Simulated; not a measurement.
# Collinear magnetic orders of MnS, part 2 of 2

Aim: find out whether MnS carries moments, and which collinear order costs least.

Plane-wave spin-polarised DFT; first run at PBE with U = 4 eV on Mn d; each input names its own settings.

So far, largest site moment (μB): step 2 (run 1 (ferro +)) 4.50; step 3 (start 2: antiferro q=(0,1/2,1/2) +−) 4.48; step 4 (start 3: antiferro q=(0,0,1/2) +−) 4.42.

The database entry behind the starting cell differs from later determinations by our own check (an axis about 0.2 % short against later determinations), so it need not match the best structure at ambient conditions.

In doubt: couplings from runs with rigid moments are approximate, which bears on exchange couplings and what follows from them.

### Step 5. Order 4, typed as antiferro q=(0,1/2,1/2) +−

Level of this step: PBE with U = 4 eV on Mn d; plane-wave spin-polarised DFT, collinear, default PAW files, self-consistent single point.

A self-consistent run from these starting moments shows which magnetic state they lead to.

The same order again, its shells started from the orbital state of the lowest run.

input.yaml

```yaml
crystal:
  lattice:
    - [0.0, 2.6045, 2.6045]
    - [5.209, 0.0, 5.209]
    - [5.209, 2.6045, 2.6045]
  atoms:
    - { symbol: Mn, position: [0.0, 0.0, 0.0], spin: 4.5 }
    - { symbol: Mn, position: [0.0, 0.5, 0.0], spin: -4.5 }
    - { symbol: S, position: [0.5, 0.0, 0.5] }
    - { symbol: S, position: [0.5, 0.5, 0.5] }
magnetization:
  spin_polarized: true
kpoints:
  mp_grid: { grid: [10, 5, 10] }
hamiltonian:
  xc: pbe
  hubbard:
    occupation_matrices:
      a0_more:
        matrix:
          - [0.9901, 0.0002, 0.0002, 0.0, -0.0004]
          - [0.0002, 0.997, 0.0, 0.0003, 0.0]
          - [0.0002, 0.0, 0.997, -0.0003, 0.0]
          - [0.0, 0.0003, -0.0003, 0.9901, 0.0]
          - [-0.0004, 0.0, 0.0, 0.0, 0.997]
      a0_less:
        matrix:
          - [0.1207, -0.0006, -0.0006, 0.0, 0.0011]
          - [-0.0006, 0.0253, 0.0, -0.001, 0.0]
          - [-0.0006, 0.0, 0.0253, 0.001, 0.0]
          - [0.0, -0.001, 0.001, 0.1207, 0.0]
          - [0.0011, 0.0, 0.0, 0.0, 0.0253]
    sites:
      - { site: 0, l: d, u_eff: 4.0, starting_ns: [{ spin: up, occupation_matrix: a0_more }, { spin: down, occupation_matrix: a0_less }] }
      - { site: 1, l: d, u_eff: 4.0, starting_ns: [{ spin: up, occupation_matrix: a0_less }, { spin: down, occupation_matrix: a0_more }] }
scf:
  occupations: { method: fermi_dirac, width: 0.1 }
  lower_state_search: "off"
checkpoint:
  write: ground.run
  compress: false
  write_wavefunctions: false
  write_every: 100000
```

Started as:

```
dft run input.yaml --threads 2 --pin off --max-ram 5120MiB --backend cpu --events-out ev --progress --plain --runs-dir out
```

Numbers of over 12 decimals in the logs are rounded to 6 here.

What it wrote:

```text
[...]
Crystal: 4 atoms, lattice volume = 70.670 Å³
Basis set: ecut = 420 eV, 1393 PW (Γ)
Bands: 31, of which v1, the nominal top of the filled ones, is band 21 counted from 1 (20 counted from 0)
Symmetry: 2 space group operations
k-points: 252 of 500
[...]
Starting moments: Σ|m| = 9 μB on 2 of 4 sites
[...]
Free energy (F): -9602.229561 eV
[...]
Internal energy: -9602.229307 eV  (E = F + TS)
E sigma→0 (E₀):  -9602.229434 eV
Entropy (-TS):   -0.000254 eV (-0.063 meV/atom)
Fermi energy:    10.711925 eV
[...]
--- Specified on-site occupations, and those of the state reported ---
  electrons in the specified blocks: 10.5770 specified, 10.5179 found
[...]
Occupation matrices written to <dir>
[key lines of the parts left out:]
SCF converged after 12 iterations
Magnetization: 0.0000 μB (21.0000 up, 21.0000 down)
```

Wall time 16 s (2 threads of Arm Neoverse V2, shared host); peak memory 1 GiB; 32 s of CPU time.

The run ends antiferromagnetic, with moments up to 4.48 μB, 10.7 meV an atom below the first run in free energy.

It ends on the same state as the earlier run of this order.

### Step 6. Run 5 (ferro +)

An open shell under U can end in several orbital states, so this order is run again from the occupation matrices of the lowest run so far.

Changes to input.yaml since step 5:

```diff
@@ -3,8 +3,6 @@
     - [0.0, 2.6045, 2.6045]
-    - [5.209, 0.0, 5.209]
-    - [5.209, 2.6045, 2.6045]
+    - [2.6045, 0.0, 2.6045]
+    - [2.6045, 2.6045, 0.0]
   atoms:
     - { symbol: Mn, position: [0.0, 0.0, 0.0], spin: 4.5 }
-    - { symbol: Mn, position: [0.0, 0.5, 0.0], spin: -4.5 }
-    - { symbol: S, position: [0.5, 0.0, 0.5] }
     - { symbol: S, position: [0.5, 0.5, 0.5] }
@@ -13,3 +11,3 @@
 kpoints:
-  mp_grid: { grid: [10, 5, 10] }
+  mp_grid: { grid: [10, 10, 10] }
 hamiltonian:
@@ -34,3 +32,2 @@
       - { site: 0, l: d, u_eff: 4.0, starting_ns: [{ spin: up, occupation_matrix: a0_more }, { spin: down, occupation_matrix: a0_less }] }
-      - { site: 1, l: d, u_eff: 4.0, starting_ns: [{ spin: up, occupation_matrix: a0_less }, { spin: down, occupation_matrix: a0_more }] }
 scf:
```

What it wrote:

```text
[...]
Crystal: 2 atoms, lattice volume = 35.335 Å³
Basis set: ecut = 420 eV, 701 PW (Γ)
Bands: 17, of which v1, the nominal top of the filled ones, is band 11 counted from 1 (10 counted from 0)
Symmetry: 4 space group operations
k-points: 282 of 1000
[...]
Starting moments: Σ|m| = 4.5 μB on 1 of 2 sites
[...]
Free energy (F): -4801.093374 eV
[...]
Internal energy: -4801.093085 eV  (E = F + TS)
E sigma→0 (E₀):  -4801.093229 eV
Entropy (-TS):   -0.000289 eV (-0.145 meV/atom)
Fermi energy:    10.704006 eV
[...]
--- Specified on-site occupations, and those of the state reported ---
  electrons in the specified blocks: 5.2885 specified, 5.2531 found
[...]
Occupation matrices written to <dir>
[key lines of the parts left out:]
SCF converged after 10 iterations
Magnetization: 4.9997 μB (12.9999 up, 8.0001 down)
```

Run time: 8.8 s. Hardware: 2 threads; peak memory 0.55 GiB.

The run ends ferromagnetic, with moments up to 4.50 μB.

It ends on the same state as the earlier run of this order.

### Step 7. The states side by side

Lowest of the starts tried; no proof of the ground state. Ranking, by row:

```tsv
typed order	final state	order kept	energy over the lowest (meV an atom)	energy (meV a magnetic atom)	largest moment (μB)	net moment (μB a cell)	atoms
antiferro q=(0,0,1/2) +-	antiferromagnetic	yes	0	0	4.417	0	4
antiferro q=(0,1/2,1/2) +-	antiferromagnetic	yes	18.83	37.65	4.478	0	4
ferro +	ferromagnetic	yes	29.53	59.06	4.501	5	2
```

### Step 8. Do the couplings give these energies?

Couplings from a run on the lowest state (rigid moments), the nearest shells, then any above a tenth of the largest J:

```tsv
pair	distance (Å)	mean J (meV)	range within the shell (meV)
Mn–Mn	3.68	-1.10	0.016
Mn–Mn	5.21	-3.27	0
Mn–Mn	6.38	-0.118	0.022
Mn–Mn	7.37	-0.288	0.021
Mn–Mn	8.24	-0.103	0
Mn–Mn	9.02	-0.0221	0
Mn–Mn	9.75	-3.8e-4	0
Mn–Mn	10.42	0.0194	0
```

With E = −Σ J e·e over ordered pairs, summed pair by pair out to 11.05 Å, the orders cost (meV a magnetic atom):

```tsv
typed order	self-consistent	from the couplings
antiferro q=(0,0,1/2) +-	0.0	0.0
antiferro q=(0,1/2,1/2) +-	37.7	33.5
ferro +	59.1	58.5
```

### Step 9. Results

| Item | Value |
| --- | --- |
| lowest state found | antiferromagnetic (typed antiferro q=(0,0,1/2) +−) |
| largest site moment in that state | 4.42 μB |
| net moment a cell in that state | 0 μB |
| next state | antiferromagnetic, 37.7 meV a magnetic atom higher |

What this shows: Of the runs that finished, the antiferromagnetic state from the start «antiferro q=(0,0,1/2) +−» lies lowest, with moments up to 4.42 μB, 38 meV a magnetic atom below the next, another antiferromagnetic state. The moments on Mn change by no more than 2 % between the orders, so they keep their size. The couplings rank the orders as the self-consistent runs do; the largest miss is 4.11 meV, on an order at 37.7 meV.

What this leaves open: Only 3 distinct collinear end states were compared; further patterns, canted and longer-period orders are not in the ranking. The cell is a database entry; whether it is the phase that this substance takes at low temperature was not checked, so the results belong to this structure alone. The program's own search for lower states was off in the run that this rests on.

[Logs and program files are shortened in this print: banners, set-up blocks, solver, clock and traceback lines can be left out without a mark of their own.]

[Logs are printed without paths, hosts, clocks, repeated set-up lines and the standing remarks that a program may print on its own settings, such as how far it seeks lower states.]

[Hosts, paths, dates, database ids (printed as entryN), source tags and the programs' standing remarks are cut or masked in the printed files.]

[Where a cell is said to come from a database of computed structures, the database is the Materials Project.]
